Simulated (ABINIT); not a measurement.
# SnS2 (Berndtite-2T): G0W0 with and without spin-orbit coupling

Aim: spinor G0W0 for SnS2 (Berndtite-2T) beside the scalar-relativistic result.

Calculated with ABINIT 10.8.3; PBE and many-body steps on it, plane waves.

This is a report of a sequence of runs, with most program output left out.

The database entry behind the starting cell differs from later determinations by our own check (c about 0.5 % short), so it need not match the best structure at ambient conditions.

**1. Set-up**

Symmetry: P-3m1, No. 164, trigonal system. Conventional cell: a = 3.639 Å, b = 3.639 Å, c = 5.868 Å, α = 90.00°, β = 90.00°, γ = 120.00°. Nearest to Sn lie 6 S at 2.56 Å. S has 3 Sn at 2.56 Å nearest. Farther neighbours and most contacts between anions are not listed.

The cell and positions come from the Crystallography Open Database and are kept as given unless a step says otherwise.

**2. Empty states on the mesh, 3×3×2 mesh, 120 bands**

This step: ABINIT 10.8.3; DFT, PBE, plane waves, norm-conserving pseudopotentials.

The sums over transitions need many empty states on a uniform mesh; this step solves for them.

The input, run.abi:

```
acell 3*1.0 Angstrom
rprim 
  3.639000000016 -0.000000000004 0.000000000000
  -1.819500000005 3.151466444388 0.000000000000
  0.000000000000 0.000000000000 5.868000000000
ntypat 2
znucl 50 16
natom 3
typat 1 2 2
xred 
  0.000000000000 0.000000000000 0.000000000000
  0.333333333333 0.666666666667 0.250000000000
  0.666666666667 0.333333333333 0.750000000000
pp_dirpath "pseudos"
pseudos "Sn.upf, S.upf"
ecut 38
ngkpt 3 3 2
nshiftk 1
shiftk 0 0 0
kptopt 1
chksymbreak 0
iscf -2
irdden 1
istwfk *1
nband 120
nbdbuf 10
tolwfr 1e-09
nstep 60
prtvol 0
indata_prefix "in"
outdata_prefix "out"
tmpdata_prefix "tmp"
```

Launch:

```console
> OMP_NUM_THREADS=1 mpirun -n 4 abinit run.abi > log
```

Run time: 33 s. Hardware: 4 MPI ranks of Arm Neoverse V2, shared host; peak memory 0.33 GiB; 2.2 min of CPU time.

This step gave:

```
gap                                                           : 1.903 eV
k of the valence top                                          : 0, 0, 0
k of the conduction bottom                                    : 0.3333, 0, 0.5
least direct gap                                              : 1.967 eV
k points computed                                             : 6
lowest point of the top converged band, above the valence top : 61.9903 eV
```

On this mesh the gap is 1.903 eV.

The density comes from a self-consistent run that is not shown.

**3. Screening, 3×3×2 mesh, 110 bands, screening to 133.3 eV**

The RPA dielectric matrix is built and inverted for each q.

This step: RPA screening on PBE, plane waves, norm-conserving pseudopotentials.

run.abi: that of step 2 with these lines changed.

```diff
@@ -21,10 +21,11 @@
 chksymbreak 0
-iscf -2
-irdden 1
 istwfk *1
-nband 120
-nbdbuf 10
-tolwfr 1e-09
-nstep 60
-prtvol 0
+occopt 1
+irdwfk 1
+optdriver 3
+nband 110
+ecuteps 4.9
+inclvkb 0
+awtr 1
+symchi 1
 indata_prefix "in"
```

Run time: 13 s. Hardware: 4 MPI ranks; peak memory 0.72 GiB.

Numbers from this step:

```yaml
eps_infinity_with_local_fields_on_this_mesh_along_the_program_s_q_direction: 12.27
the_same_without_local_fields: 14.43
plasma_frequency: 26.39 eV
plane_waves_in_the_screening_matrix: 245
```

Local fields lower ε∞ by 15 %. On a Γ-centred mesh this coarse the value itself is usually too large, while a short band sum pulls it down.

**4. Scalar-relativistic**

The self-energy is evaluated for the states that the input lists, and the levels follow from it, in one-shot runs by the linearised quasiparticle equation.

This step: G0W0 on PBE, plane waves, norm-conserving pseudopotentials.

run.abi: that of step 3 with these lines changed.

```diff
@@ -24,8 +24,19 @@
 irdwfk 1
-optdriver 3
+optdriver 4
 nband 110
+gwcalctyp 0
+ecutsigx 38
+symsigma 1
+nkptgw 3
+kptgw 
+  0.0000000000 0.0000000000 0.0000000000
+  0.3333333333 0.0000000000 0.5000000000
+  0.0000000000 0.0000000000 0.5000000000
+bdgw 
+  15 19
+  16 19
+  16 19
 ecuteps 4.9
-inclvkb 0
-awtr 1
-symchi 1
+irdscr 1
+ppmodel 1
 indata_prefix "in"
```

Wall time 9.8 s (4 MPI ranks); peak memory 0.71 GiB; 39 s of CPU time.

Numbers from this step:

```
G0W0 gap on the points computed              : 2.776 eV
starting gap on the mesh                     : 1.903 eV
k of the valence top                         : 0, 0, 0
k of the conduction bottom                   : 0.3333, 0, 0.5
Z at the valence top                         : 0.775
Z at the conduction bottom                   : 0.799
least direct G0W0 gap on the computed points : 2.862 eV
```

The gap on the mesh goes from 1.90 eV to 2.78 eV, a correction of +0.87 eV.

**5. Empty states on the mesh, 3×3×2 mesh, 242 bands**

This step: DFT, PBE with spin-orbit coupling, plane waves, norm-conserving pseudopotentials.

run.abi: that of step 4 with these lines changed.

```diff
@@ -16,2 +16,3 @@
 ecut 38
+nspinor 2
 ngkpt 3 3 2
@@ -21,22 +22,10 @@
 chksymbreak 0
+iscf -2
+irdden 1
 istwfk *1
-occopt 1
-irdwfk 1
-optdriver 4
-nband 110
-gwcalctyp 0
-ecutsigx 38
-symsigma 1
-nkptgw 3
-kptgw 
-  0.0000000000 0.0000000000 0.0000000000
-  0.3333333333 0.0000000000 0.5000000000
-  0.0000000000 0.0000000000 0.5000000000
-bdgw 
-  15 19
-  16 19
-  16 19
-ecuteps 4.9
-irdscr 1
-ppmodel 1
+nband 242
+nbdbuf 22
+tolwfr 1e-09
+nstep 60
+prtvol 0
 indata_prefix "in"
```

Elapsed: 3.7 min, on 4 MPI ranks; peak memory 0.53 GiB; 15 min of CPU time.

This step gave:

- gap: 1.900 eV
- k of the valence top: 0, 0, 0
- k of the conduction bottom: 0.3333, 0, 0.5
- least direct gap: 1.966 eV
- k points computed: 6
- lowest point of the top converged band, above the valence top: 61.9794 eV

On this mesh the gap is 1.900 eV.

The density comes from a self-consistent run that is not shown, made with spin-orbit coupling and fully relativistic files.

**6. Screening, 3×3×2 mesh, 220 bands, screening to 133.3 eV**

This step: RPA screening on PBE with spin-orbit coupling, plane waves, norm-conserving pseudopotentials.

run.abi: that of step 5 with these lines changed.

```diff
@@ -22,10 +22,11 @@
 chksymbreak 0
-iscf -2
-irdden 1
 istwfk *1
-nband 242
-nbdbuf 22
-tolwfr 1e-09
-nstep 60
-prtvol 0
+occopt 1
+irdwfk 1
+optdriver 3
+nband 220
+ecuteps 4.9
+inclvkb 0
+awtr 1
+symchi 1
 indata_prefix "in"
```

Elapsed: 1.9 min, on 4 MPI ranks; peak memory 2.1 GiB; 7.6 min of CPU time.

Numbers from this step:

| Quantity | Value |
| --- | --- |
| ε∞ with local fields, on this mesh, along the program's q direction | 12.29 |
| the same without local fields | 14.45 |
| plasma frequency | 26.39 eV |
| plane waves in the screening matrix | 245 |

**7. With spin-orbit coupling**

This step: G0W0 on PBE with spin-orbit coupling, plane waves, norm-conserving pseudopotentials.

run.abi: that of step 6 with these lines changed.

```diff
@@ -25,8 +25,19 @@
 irdwfk 1
-optdriver 3
+optdriver 4
 nband 220
+gwcalctyp 0
+ecutsigx 38
+symsigma 0
+nkptgw 3
+kptgw 
+  0.0000000000 0.0000000000 0.0000000000
+  0.3333333333 0.0000000000 0.5000000000
+  0.0000000000 0.0000000000 0.5000000000
+bdgw 
+  31 38
+  31 38
+  31 38
 ecuteps 4.9
-inclvkb 0
-awtr 1
-symchi 1
+irdscr 1
+ppmodel 1
 indata_prefix "in"
```

The job ended after 2.3 min (4 MPI ranks; peak memory 1.7 GiB).

This step gave:

| Item | Value |
| --- | --- |
| G0W0 gap on the points computed | 2.773 eV |
| starting gap on the mesh | 1.900 eV |
| k of the valence top | 0, 0, 0 |
| k of the conduction bottom | 0.3333, 0, 0.5 |
| Z at the valence top | 0.775 |
| Z at the conduction bottom | 0.799 |
| least direct G0W0 gap on the computed points | 2.860 eV |

Against G0W0 in ABINIT (3×3×2 mesh, 110 bands, screening to 133.3 eV, Godby-Needs plasmon pole), the gap moves by −0.003 eV.

**8. Side by side**

Times are wall times on 4 MPI ranks of Arm Neoverse V2, shared host, good to a factor of about two. A run's time includes the screening step that it read.

| run | mesh | bands | screening cutoff (eV) | DFT gap (eV) | gap on the mesh (eV) | direct (eV) | ε∞ used | time |
| --- | --- | --- | --- | --- | --- | --- | --- | --- |
| scalar-relativistic | 3×3×2 | 110 | 133.3 | 1.903 | 2.776 | 2.862 | 12.27 | 23 s |
| with spin-orbit coupling | 3×3×2 | 220 | 133.3 | 1.900 | 2.773 | 2.860 | 12.29 | 4.2 min |

**9. Outcome**

* scalar-relativistic: 2.776 eV
* with spin-orbit coupling: 2.773 eV
* known limits: not at the basis limit; screening head approximate; no spin-orbit coupling in some runs; coarse k mesh

What this shows: With spin-orbit coupling: −0.003 eV against scalar-relativistic. Bands and cutoff are finite, so the gap is not at the basis limit. The miss can reach some tenths of an eV and take either sign; the mesh is an error of its own. In the G0W0 runs levels were corrected at 3 k points alone, so a gap called «on the mesh» is the least over those, and an edge elsewhere would be missed. The 3×3×2 mesh is coarse for this cell, which bears on the long-range parts of exchange and screening. The long-wavelength limit of the screening leaves out the non-local commutator, which shifts ε∞.

[Paths, hosts, dates, memory and timing lines, banners, echoed tables and standing remarks are left out of the program output.]

[Logs are printed without paths, hosts, clocks, repeated set-up lines and the standing remarks that a program may print on its own settings, such as how far it seeks lower states.]

[Runs of the session that timed out or met a known fault of the program may be left out.]

[Hosts, paths, dates, database ids (printed as entryN), source tags and the programs' standing remarks are cut or masked in the printed files.]

[G0W0 gaps are taken among the corrected bands and points alone; a level outside them can change the order at an edge.]

[Where the unnamed code stands beside ABINIT at settings called matched, ABINIT's density can come from a denser mesh and the files from another edition; pairs whose starting gaps differed by over 0.03 eV were left out, so agreement reads better than it is.]
